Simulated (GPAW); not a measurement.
# A GW chain in GPAW: K2S (Fm-3m)

How does a plane-wave GW calculation on K2S (Fm-3m) run from the first input to the gap?

Program: GPAW 26.7.0. Level of theory: PBE and many-body steps on it, plane waves. Results are calculated unless marked as measured.

### 1. Set-up

It takes space group Fm-3m (No. 225, cubic). The conventional cell has a = 7.391 Å, b = 7.391 Å, c = 7.391 Å, α = 90.00°, β = 90.00°, γ = 90.00°. Nearest to K lie 4 S at 3.20 Å. S has 8 K at 3.20 Å nearest. Farther neighbours and most contacts between anions are not listed.

The cell and positions come from the Crystallography Open Database and are kept as given unless a step says otherwise.

### 2. Ground state

This step: GPAW 26.7.0; DFT, PBE, plane waves, PAW.

The ground-state density comes first.

File run.py:

```python
import json
import numpy as np
from gpaw.mpi import world
from ase import Atoms
from gpaw import GPAW, PW, FermiDirac

atoms = Atoms(['K', 'K', 'S'],
    cell=[[0.0000000000, 3.6955000000, 3.6955000000],
      [3.6955000000, 0.0000000000, 3.6955000000],
      [3.6955000000, 3.6955000000, 0.0000000000]],
    scaled_positions=[[0.2500000000, 0.2500000000, 0.2500000000],
      [0.7500000000, 0.7500000000, 0.7500000000],
      [0.0000000000, 0.0000000000, 0.0000000000]],
    pbc=(True, True, True))
calc = GPAW(mode=PW(450),
    xc='PBE',
    kpts={'size': (6, 6, 6), 'gamma': True},
    occupations=FermiDirac(0.001),
    nbands=-7,
    convergence={'density': 1e-6, 'bands': -3},
    maxiter=100,
    txt='gs.txt')
atoms.calc = calc
res = {'energy': atoms.get_potential_energy()}
kpts = calc.get_ibz_k_points()
res['kpts'] = kpts
res['eigenvalues'] = [calc.get_eigenvalues(kpt=k) for k in range(len(kpts))]
res['n_electrons'] = calc.get_number_of_electrons()
calc.write('gs.gpw')

if world.rank == 0:
    with open('result.json', 'w') as f:
        json.dump(res, f, default=lambda x: x.tolist())
```

Launch:

```console
> mpirun -n 4 gpaw python run.py
```

Numbers of over 12 decimals in the logs are rounded to 6 here.

Log:

```text
__  _  _
 | _ |_)|_||  |
 |__||  | ||/\| - 26.7.0

Input parameters:
  mode=PW(ecut=450.000000),
  convergence={'density': 1e-06, 'bands': -3},
  kpts=MonkhorstPack(size=(6, 6, 6), gamma=True),
  maxiter=100,
  nbands=-7,
  occupations=Occupations(name='fermi-dirac', width=0.001, fixmagmom=False),
  xc=XC(name='PBE')
  [... matrices ...]
Diagonalizing LCAO Hamiltonian
Converting LCAO to pw mode

                        K

             K

       S

Atoms  # Å, Bohr magnetons
|   | symbol |        x |        y |        z |    initial magnetic moments |
| 0 |      K | 1.847750 | 1.847750 | 1.847750 | ( 0.0000,  0.0000,  0.0000) |
| 1 |      K | 5.543250 | 5.543250 | 5.543250 | ( 0.0000,  0.0000,  0.0000) |
| 2 |      S | 0.000000 | 0.000000 | 0.000000 | ( 0.0000,  0.0000,  0.0000) |

Unit cell  # Å
| periodic |        x |        y |        z |  lengths |    angles |
|      yes | 0.000000 | 3.695500 | 3.695500 | 5.226226 | 60.000000 |
|      yes | 3.695500 | 0.000000 | 3.695500 | 5.226226 | 60.000000 |
|      yes | 3.695500 | 3.695500 | 0.000000 | 5.226226 | 60.000000 |

Number of symmetries: 48
Symmetry operations  # r_c * U_cc + t_c -> r_c
|    | kind |            matrix            |
|  0 |  σ   |  1, 0, 0,  1, 0,-1,  1,-1, 0 |
|  1 |  C2  |  1, 0, 0,  1,-1, 0,  1, 0,-1 |
|  2 |  E   |  1, 0, 0,  0, 1, 0,  0, 0, 1 |
|  3 |  σ   |  1, 0, 0,  0, 0, 1,  0, 1, 0 |
|  4 |  C4  |  1, 0,-1,  1, 0, 0,  1,-1, 0 |
|  5 |  S6  |  1, 0,-1,  1,-1, 0,  1, 0, 0 |
|  6 |  σ   |  1, 0,-1,  0, 1,-1,  0, 0,-1 |
|  7 |  C3  |  1, 0,-1,  0, 0,-1,  0, 1,-1 |
|  8 |  S6  |  1,-1, 0,  1, 0, 0,  1, 0,-1 |
|  9 |  C4  |  1,-1, 0,  1, 0,-1,  1, 0, 0 |
| 10 |  C3  |  1,-1, 0,  0,-1, 1,  0,-1, 0 |
| 11 |  σ   |  1,-1, 0,  0,-1, 0,  0,-1, 1 |
| 12 |  σ   |  0, 1, 0,  1, 0, 0,  0, 0, 1 |
| 13 |  C4  |  0, 1, 0,  0, 1,-1, -1, 1, 0 |
| 14 |  C3  |  0, 1, 0,  0, 0, 1,  1, 0, 0 |
| 15 |  S6  |  0, 1, 0, -1, 1, 0,  0, 1,-1 |
| 16 |  C2  |  0, 1,-1,  1, 0,-1,  0, 0,-1 |
| 17 |  σ   |  0, 1,-1,  0, 1, 0, -1, 1, 0 |
| 18 |  S4  |  0, 1,-1,  0, 0,-1,  1, 0,-1 |
| 19 |  C4  |  0, 1,-1, -1, 1, 0,  0, 1, 0 |
| 20 |  C3  |  0, 0, 1,  1, 0, 0,  0, 1, 0 |
| 21 |  σ   |  0, 0, 1,  0, 1, 0,  1, 0, 0 |
| 22 |  S6  |  0, 0, 1,  0,-1, 1, -1, 0, 1 |
| 23 |  C4  |  0, 0, 1, -1, 0, 1,  0,-1, 1 |
| 24 |  S4  |  0, 0,-1,  1, 0,-1,  0, 1,-1 |
| 25 |  C3  |  0, 0,-1,  0, 1,-1,  1, 0,-1 |
| 26 |  C2  |  0, 0,-1,  0,-1, 0, -1, 0, 0 |
| 27 |  S6  |  0, 0,-1, -1, 0, 0,  0,-1, 0 |
| 28 |  S4  |  0,-1, 1,  1,-1, 0,  0,-1, 0 |
| 29 |  C4  |  0,-1, 1,  0, 0, 1, -1, 0, 1 |
| 30 |  C2  |  0,-1, 1,  0,-1, 0,  1,-1, 0 |
| 31 |  σ   |  0,-1, 1, -1, 0, 1,  0, 0, 1 |
| 32 |  C3  |  0,-1, 0,  1,-1, 0,  0,-1, 1 |
| 33 |  S6  |  0,-1, 0,  0, 0,-1, -1, 0, 0 |
| 34 |  S4  |  0,-1, 0,  0,-1, 1,  1,-1, 0 |
| 35 |  C2  |  0,-1, 0, -1, 0, 0,  0, 0,-1 |
| 36 |  C2  | -1, 1, 0,  0, 1, 0,  0, 1,-1 |
| 37 |  S6  | -1, 1, 0,  0, 1,-1,  0, 1, 0 |
| 38 |  S4  | -1, 1, 0, -1, 0, 1, -1, 0, 0 |
| 39 |  C3  | -1, 1, 0, -1, 0, 0, -1, 0, 1 |
| 40 |  S6  | -1, 0, 1,  0, 0, 1,  0,-1, 1 |
| 41 |  C2  | -1, 0, 1,  0,-1, 1,  0, 0, 1 |
| 42 |  C3  | -1, 0, 1, -1, 1, 0, -1, 0, 0 |
| 43 |  S4  | -1, 0, 1, -1, 0, 0, -1, 1, 0 |
| 44 |  C2  | -1, 0, 0,  0, 0,-1,  0,-1, 0 |
| 45 |  i   | -1, 0, 0,  0,-1, 0,  0, 0,-1 |
| 46 |  σ   | -1, 0, 0, -1, 1, 0, -1, 0, 1 |
| 47 |  C2  | -1, 0, 0, -1, 0, 1, -1, 1, 0 |

BZ-sampling:
  Number of BZ points: 216
  Number of IBZ points: 16

  Monkhorst-Pack size: [6, 6, 6]
  Monkhorst-Pack shift: [0.083333, 0.083333, 0.083333]

K-points  # in reciprocal-cell coordinates
|     |                                coordinates |     weight |
|   0 | (  0.00000000,   0.00000000,   0.00000000) | 0.00462963 |
|   1 | (  0.16666667,   0.16666667,   0.00000000) | 0.02777778 |
|   2 | (  0.16666667,   0.16666667,   0.16666667) | 0.03703704 |
|   3 | (  0.33333333,   0.16666667,   0.16666667) | 0.05555556 |
|   4 | (  0.33333333,   0.33333333,  -0.33333333) | 0.05555556 |
|   5 | (  0.33333333,   0.33333333,   0.00000000) | 0.02777778 |
|   6 | (  0.33333333,   0.33333333,   0.16666667) | 0.11111111 |
|   7 | (  0.33333333,   0.33333333,   0.33333333) | 0.03703704 |
|   8 | (  0.50000000,   0.33333333,  -0.33333333) | 0.11111111 |
|   9 | (  0.50000000,   0.33333333,  -0.16666667) | 0.05555556 |
| ... |                                            |            |
|  15 | (  0.50000000,   0.50000000,   0.50000000) | 0.01851852 |

Plane wave coefficients: 2202
Cutoff: 450.000000 eV

Spin-components: 1 (collinear spins)
Bands:           19
Projectors:      15
Spin-degeneracy: 2
Datatype:        complex128

  Storage: CPU
  Wave functions: 10_374_912 bytes (2_593_728 per core)
  Projectors: 12_013_056 bytes (3_003_264 per core)
  [... matrices ...]
Parallelization:
  kpt:    4
  domain: 1
  band:   1

Density:
  Valence electrons: 24.0
  Components: 1
  Grid points: [27 27 27]
  Charge: 0.0  # |e|

Potential:
  Grid points: [27 27 27]

species:
  K:
    name:    Potassium
    Z:       19.0
    valence: 9
    core:    10
    charge:  0.0  # [|e|]
    compensation charges:
      type: gauss
      rc: 0.35  # [Å]
      lmax: 2
    cutoffs:
      filter: 1.91  # [Å]
      core: 1.27  # [Å]
    projectors
    | kind |    occ | energy [eV] | rcut [Å] |
    |   3s |  2.000 |     -35.338 |    1.122 |
    |   4s |  1.000 |      -2.319 |    1.122 |
    |   3p |  6.000 |     -18.813 |    1.106 |
    |    p |        |       8.398 |    1.106 |
    |    d |        |       0.000 |    0.937 |

    Using partial waves for K as LCAO basis

  S:
    name:    Sulfur
    Z:       16.0
    valence: 6
    core:    10
    charge:  0.0  # [|e|]
    compensation charges:
      type: gauss
      rc: 0.24  # [Å]
      lmax: 2
    cutoffs:
      filter: 1.77  # [Å]
      core: 1.66  # [Å]
    projectors
    | kind |    occ | energy [eV] | rcut [Å] |
    |   3s |  2.000 |     -17.254 |    0.974 |
    |   3p |  4.000 |      -7.008 |    0.979 |
    |    s |        |       9.957 |    0.974 |
    |    p |        |      20.203 |    0.979 |
    |    d |        |       0.000 |    0.900 |

    Using partial waves for S as LCAO basis

Reference energy: -43622.126334  # eV

eigensolver:
  PPCG
  Converge bands: -3
  niter=2

density mixing:
  MSR1-Mixer
  Pratt-step length: 0.05
  Maximum mixing coefficient: 0.75
  Old densities: 10
  SVD Regularization: 0.005
  Good broyden scale: 1.0
  Trust region scale: 1.0
  Backstep threshold: 4.0
  History deletion threshold: 6.0
  Fourier metric: weight=20.0, sigma=0.015

occupation numbers:
  Fermi-Dirac:
    width: 0.0010  # eV

poisson solver:
  ecut: 3600.000000  # eV

xc functional:
  name: PBE with 2 nearest neighbor stencil

Initialization done in: 0.826 s

convergence criteria:
- Maximum integral of absolute [dens]ity change: 1e-06 electrons / valence electron
- Maximum [total energy] change in last 3 cyles: 0.0005 eV / valence electron
- Maximum integral of absolute [eigenst]ate change: 4e-08 eV^2 / valence electron
maximum number of iterations: 100

SCF iterations
|iter     |     time |      energy | eigst |  dens |
|iter:   1|  |  -11.032569 | +1.53 |       |
|iter:   2|  |  -10.737691 | +0.35 | -1.06 |
|iter:   3|  |   -9.742253 | -0.16 | -1.10 |
|iter:   4|  |   -9.725890 | -0.15 | -1.53 |
|iter:   5|  |   -9.728886 | -0.71 | -1.85 |
|iter:   6|  |   -9.729462c| -1.25 | -2.50 |
|iter:   7|  |   -9.729541c| -1.74 | -3.20 |
|iter:   8|  |   -9.729552c| -1.93 | -3.69 |
|iter:   9|  |   -9.729552c| -2.25 | -4.62 |
|iter:  10|  |   -9.729552c| -2.56 | -4.92 |
|iter:  11|  |   -9.729552c| -3.12 | -6.15c|
|iter:  12|  |   -9.729552c| -3.72 | -6.51c|
|iter:  13|  |   -9.729552c| -4.15 | -7.52c|
|iter:  14|  |   -9.729552c| -4.78 | -8.06c|
|iter:  15|  |   -9.729552c| -5.30 | -8.92c|
|iter:  16|  |   -9.729552c| -5.81 | -9.57c|
|iter:  17|  |   -9.729552c| -6.22 |-10.09c|
|iter:  18|  |   -9.729552c| -6.65 |-10.78c|
|iter:  19|  |   -9.729552c| -7.28 |-11.38c|
|iter:  20|  |   -9.729552c| -7.76c|-11.87c|

Converged in 20 steps
SCF loop duration: 6.860 s (0.343 s/step)
Energy contributions relative to reference atoms: (reference = -43622.126334)
  [... matrices ...]
Energy contributions:
  Kinetic:           2.217726
  Coulomb:           0.484174
  Zero:             -1.238317
  External:          0.000000
  Xc:              -11.193136
  Entropy:          -0.000000
  Spinorbit:         0.000000
  ----------------------------
  Free energy:      -9.729552
  Extrapolated:     -9.729552

dipole moment: (-23.677140, -23.677140, -23.677140)  # |e|*Ang

Fermi level: 1.748
Eigenvalues  # (at kpt = [0.000, 0.000, 0.000])
| band index |      eig [eV] | occ [0-2] |
|          0 |       -27.762 |     2.000 |
|        ... |               |           |
|          4 |       -11.388 |     2.000 |
|          5 |       -11.148 |     2.000 |
|          6 |       -11.148 |     2.000 |
|          7 |       -11.148 |     2.000 |
|          8 |        -8.196 |     2.000 |
|          9 |         1.224 |     2.000 |
|         10 |         1.224 |     2.000 |
|         11 |         1.224 |     2.000 |
|         12 |         3.819 |     0.000 |
|         13 |         6.885 |     0.000 |
|         14 |         6.885 |     0.000 |
|         15 |         8.889 |     0.000 |
|         16 |         8.889 |     0.000 |
|         17 |         8.889 |     0.000 |
|         18 |         9.813 |     0.000 |

Gap: 2.399 eV
Transition (v -> c):
  (s=0, k=12, n=11, [0.50, 0.50, 0.00]) -> (s=0, k=0, n=12, [0.00, 0.00, 0.00])
Direct/indirect transitions are different
Direct gap: 2.596 eV
Transition at: (s=0, k=0, n=11, [0.00, 0.00, 0.00])
# Writing to gs.gpw (mode='')
  [... matrices ...]
```

Run time: 9.1 s. Hardware: 4 MPI ranks of Arm Neoverse V2, shared host; peak memory 0.7 GiB; 36 s of CPU time.

Numbers from this step:

```
total energy               : -9.730 eV
gap                        : 2.399 eV
k of the valence top       : 0.5, 0.5, 0
k of the conduction bottom : 0, 0, 0
least direct gap           : 2.596 eV
```

The gap is indirect, with the least direct gap 0.20 eV higher.

### 3. Bands along the symmetry lines

The cheap functional maps the bands first; the places of the edges decide which points the dearer methods must see.

File run.py:

```python
import json
import numpy as np
from gpaw.mpi import world
from gpaw import GPAW

path = [[0.000000, 0.000000, 0.000000],
    [0.062500, 0.000000, 0.062500],
    [0.125000, 0.000000, 0.125000],
    [0.187500, 0.000000, 0.187500],
    [0.250000, 0.000000, 0.250000],
    [0.312500, 0.000000, 0.312500],
    [0.375000, 0.000000, 0.375000],
    [0.437500, 0.000000, 0.437500],
    [0.500000, 0.000000, 0.500000],
    [0.515625, 0.031250, 0.515625],
    [0.531250, 0.062500, 0.531250],
    [0.546875, 0.093750, 0.546875],
    [0.562500, 0.125000, 0.562500],
    [0.578125, 0.156250, 0.578125],
    [0.593750, 0.187500, 0.593750],
    [0.609375, 0.218750, 0.609375],
    [0.625000, 0.250000, 0.625000],
    [0.375000, 0.375000, 0.750000],
    [0.328125, 0.328125, 0.656250],
    [0.281250, 0.281250, 0.562500],
    [0.234375, 0.234375, 0.468750],
    [0.187500, 0.187500, 0.375000],
    [0.140625, 0.140625, 0.281250],
    [0.093750, 0.093750, 0.187500],
    [0.046875, 0.046875, 0.093750],
    [0.000000, 0.000000, 0.000000],
    [0.062500, 0.062500, 0.062500],
    [0.125000, 0.125000, 0.125000],
    [0.187500, 0.187500, 0.187500],
    [0.250000, 0.250000, 0.250000],
    [0.312500, 0.312500, 0.312500],
    [0.375000, 0.375000, 0.375000],
    [0.437500, 0.437500, 0.437500],
    [0.500000, 0.500000, 0.500000],
    [0.500000, 0.468750, 0.531250],
    [0.500000, 0.437500, 0.562500],
    [0.500000, 0.406250, 0.593750],
    [0.500000, 0.375000, 0.625000],
    [0.500000, 0.343750, 0.656250],
    [0.500000, 0.312500, 0.687500],
    [0.500000, 0.281250, 0.718750],
    [0.500000, 0.250000, 0.750000],
    [0.500000, 0.218750, 0.718750],
    [0.500000, 0.187500, 0.687500],
    [0.500000, 0.156250, 0.656250],
    [0.500000, 0.125000, 0.625000],
    [0.500000, 0.093750, 0.593750],
    [0.500000, 0.062500, 0.562500],
    [0.500000, 0.031250, 0.531250],
    [0.500000, 0.000000, 0.500000]]
calc = GPAW('gs.gpw').fixed_density(kpts=path,
    symmetry='off',
    nbands=22,
    convergence={'bands': 18},
    txt='bands.txt')
res = {}
kpts = calc.get_ibz_k_points()
res['kpts'] = kpts
res['eigenvalues'] = [calc.get_eigenvalues(kpt=k) for k in range(len(kpts))]
res['n_electrons'] = calc.get_number_of_electrons()

if world.rank == 0:
    with open('result.json', 'w') as f:
        json.dump(res, f, default=lambda x: x.tolist())
```

Launch:

```console
> mpirun -n 4 gpaw python run.py
```

Log:

```text
Diagonalizing LCAO Hamiltonian
Converting LCAO to pw mode
convergence criteria:
- Maximum integral of absolute [eigenst]ate change: 4e-08 eV^2 / valence electron
maximum number of iterations: 100

SCF iterations
|iter     |     time |      energy | eigst |  dens |
|iter:   1|  |             | +1.69 |       |
|iter:   2|  |             | +0.81 |       |
|iter:   3|  |             | +0.21 |       |
[...]
|iter:  23|  |             | -7.03 |       |
|iter:  24|  |             | -7.23 |       |
|iter:  25|  |             | -7.44c|       |
SCF steps: 25
  __  _  _
 | _ |_)|_||  |
 |__||  | ||/\| - 26.7.0

Input parameters:
  mode=PW(ecut=450.000000),
  convergence={'bands': 18},
  gpts=array([27, 27, 27]),
  kpts=KPoints(kpts=array([[0.      , 0.      , 0.      ],
         [0.0625  , 0.      , 0.0625  ],
         [0.125   , 0.      , 0.125   ],
         [0.1875  , 0.      , 0.1875  ],
[...]
[0.515625, 0.03125 , 0.515625],
[...]
[0.546875, 0.09375 , 0.546875],
[...]
[0.578125, 0.15625 , 0.578125],
[...]
[0.609375, 0.21875 , 0.609375],
[...]
[0.328125, 0.328125, 0.65625 ],
[...]
[0.234375, 0.234375, 0.46875 ],
[...]
[0.140625, 0.140625, 0.28125 ],
[...]
[0.046875, 0.046875, 0.09375 ],
[...]
[0.5     , 0.0625  , 0.5625  ],
         [0.5     , 0.03125 , 0.53125 ],
         [0.5     , 0.      , 0.5     ]])),
  maxiter=100,
  nbands=22,
  occupations=Occupations(name='fermi-dirac', width=0.001, fixmagmom=False),
  parallel={},
  symmetry=Symmetry(point_group=False, time_reversal=False),
  xc=XC(name='PBE')
```

It took 25 s on 4 MPI ranks; peak memory 0.77 GiB; 1.7 min of CPU time.

Numbers from this step:

```yaml
gap: 2.399 eV
k_of_the_valence_top: 0.5, 0, 0.5
k_of_the_conduction_bottom: 0, 0, 0
least_direct_gap: 2.596 eV
```

The gap is 2.399 eV, as in the run before at this level.

The electronic bands at the labelled points (eV, zero at the top of the highest filled band):

| point | band 9 | band 10 | band 11 | band 12 | band 13 | band 14 | band 15 | band 16 |
| --- | --- | --- | --- | --- | --- | --- | --- | --- |
| Γ | -9.62 | -0.20 | -0.20 | -0.20 | 2.40 | 5.46 | 5.46 | 7.47 |
| halfway | -9.48 | -0.59 | -0.10 | -0.10 | 3.69 | 5.01 | 5.92 | 6.52 |
| X | -9.37 | -0.75 | 0.00 | 0.00 | 3.51 | 5.30 | 6.61 | 6.62 |
| halfway | -9.37 | -0.69 | -0.06 | 0.00 | 3.57 | 5.36 | 6.50 | 6.64 |
| U | -9.37 | -0.55 | -0.21 | -0.02 | 3.74 | 5.47 | 6.32 | 6.71 |
| jump to K | -9.37 | -0.55 | -0.21 | -0.02 | 3.74 | 5.47 | 6.32 | 6.71 |
| halfway | -9.47 | -0.51 | -0.16 | -0.11 | 3.80 | 5.40 | 5.56 | 6.76 |
| Γ | -9.62 | -0.20 | -0.20 | -0.20 | 2.40 | 5.46 | 5.46 | 7.47 |
| halfway | -9.51 | -0.49 | -0.13 | -0.13 | 3.45 | 5.57 | 5.57 | 6.48 |
| L | -9.42 | -0.62 | -0.07 | -0.07 | 4.73 | 5.04 | 5.82 | 5.82 |
| halfway | -9.39 | -0.50 | -0.23 | -0.04 | 4.10 | 5.48 | 5.98 | 6.14 |
| W | -9.37 | -0.38 | -0.38 | -0.02 | 3.72 | 5.78 | 5.78 | 6.73 |
| halfway | -9.37 | -0.64 | -0.11 | -0.01 | 3.61 | 5.43 | 6.28 | 6.81 |
| X | -9.37 | -0.75 | 0.00 | 0.00 | 3.51 | 5.30 | 6.61 | 6.62 |

The electronic bands as a text plot (rows in eV, shown from -8.0 to 6.7 only):

```
    6.4 |     ++++++++++++++++++            +         +++++  ++++
    5.8 |  ++++++++         +++++           +++++++++++++++++
    5.2 |+++++++++ +++++++++++++++++++++++++    +++++++      ++++
    4.6 |                                       +++++
    4.0 |     +++++      ++++++++            +++     ++++++++
    3.4 |    +     ++++++        ++        ++                ++++
    2.8 | +++                      +++  +++
    2.1 |+                            ++
    1.5 |
    0.9 |
    0.3 |          ******                                    ****
   -0.3 |**********   ******************************************
   -0.9 |       *********                                    ****
   -1.5 |
   -2.2 |
   -2.8 |
   -3.4 |
   -4.0 |
   -4.6 |
   -5.2 |
   -5.8 |
   -6.5 |
   -7.1 |
   -7.7 |
         Γ           X  U|K            Γ         L        W     X
```

### 4. Empty states on the mesh, 4×4×4 mesh, 349 bands

The sums over transitions need many empty states on a uniform mesh; this step solves for them.

File run.py:

```python
import json
import numpy as np
from gpaw.mpi import world
from gpaw import GPAW

calc = GPAW('gs.gpw').fixed_density(kpts={'size': (4, 4, 4), 'gamma': True},
    parallel={'domain': 1, 'band': 1},
    txt='nscf.txt')
calc.diagonalize_full_hamiltonian(nbands=349)
calc.write('full.gpw', mode='all')
res = {}
kpts = calc.get_ibz_k_points()
res['kpts'] = kpts
res['eigenvalues'] = [calc.get_eigenvalues(kpt=k) for k in range(len(kpts))]
res['n_electrons'] = calc.get_number_of_electrons()

if world.rank == 0:
    with open('result.json', 'w') as f:
        json.dump(res, f, default=lambda x: x.tolist())
```

Launch:

```console
> mpirun -n 4 gpaw python run.py
```

Log:

```text
Diagonalizing LCAO Hamiltonian
Converting LCAO to pw mode
convergence criteria:
- Maximum integral of absolute [eigenst]ate change: 4e-08 eV^2 / valence electron
maximum number of iterations: 100

SCF iterations
|iter     |     time |      energy | eigst |  dens |
|iter:   1|  |             | +1.31 |       |
|iter:   2|  |             | +0.44 |       |
|iter:   3|  |             | -0.18 |       |
[...]
|iter:  27|  |             | -6.98 |       |
|iter:  28|  |             | -7.26 |       |
|iter:  29|  |             | -7.53c|       |
SCF steps: 29
  __  _  _
 | _ |_)|_||  |
 |__||  | ||/\| - 26.7.0

Input parameters:
  mode=PW(ecut=450.000000),
  convergence={'density': 1e-06, 'bands': -3},
  gpts=array([27, 27, 27]),
  kpts=MonkhorstPack(size=(4, 4, 4), gamma=True),
  maxiter=100,
  nbands=19,
  occupations=Occupations(name='fermi-dirac', width=0.001, fixmagmom=False),
  parallel={'domain': 1, 'band': 1},
  xc=XC(name='PBE')
Matrix size: 2181x2181
# Writing to full.gpw (mode='all')
  [... matrices ...]

timing:  # [seconds]
  Total: 17.772  # ━━━━━━━━━━━━━━━━━━━━━━━━━━━━━━━━━━━━━━━━━━━━━━━━━━━━━━━━━━
```

Wall time 24 s (4 MPI ranks); peak memory 2.2 GiB.

Numbers from this step:

- gap: 2.399 eV
- k of the valence top: 0.5, 0.5, 0
- k of the conduction bottom: 0, 0, 0
- least direct gap: 2.596 eV
- k points computed: 8
- lowest point of the top converged band, above the valence top: 122.9877 eV

On this mesh the gap is 2.399 eV.

[end of part 1 of 2]

[Paths, hosts, dates, memory and timing lines, banners, echoed tables and standing remarks are left out of the program output.]

[Logs are printed without paths, hosts, clocks, repeated set-up lines and the standing remarks that a program may print on its own settings, such as how far it seeks lower states.]

[Runs of the session that timed out or met a known fault of the program may be left out.]

[Hosts, paths, dates, database ids (printed as entryN), source tags and the programs' standing remarks are cut or masked in the printed files.]
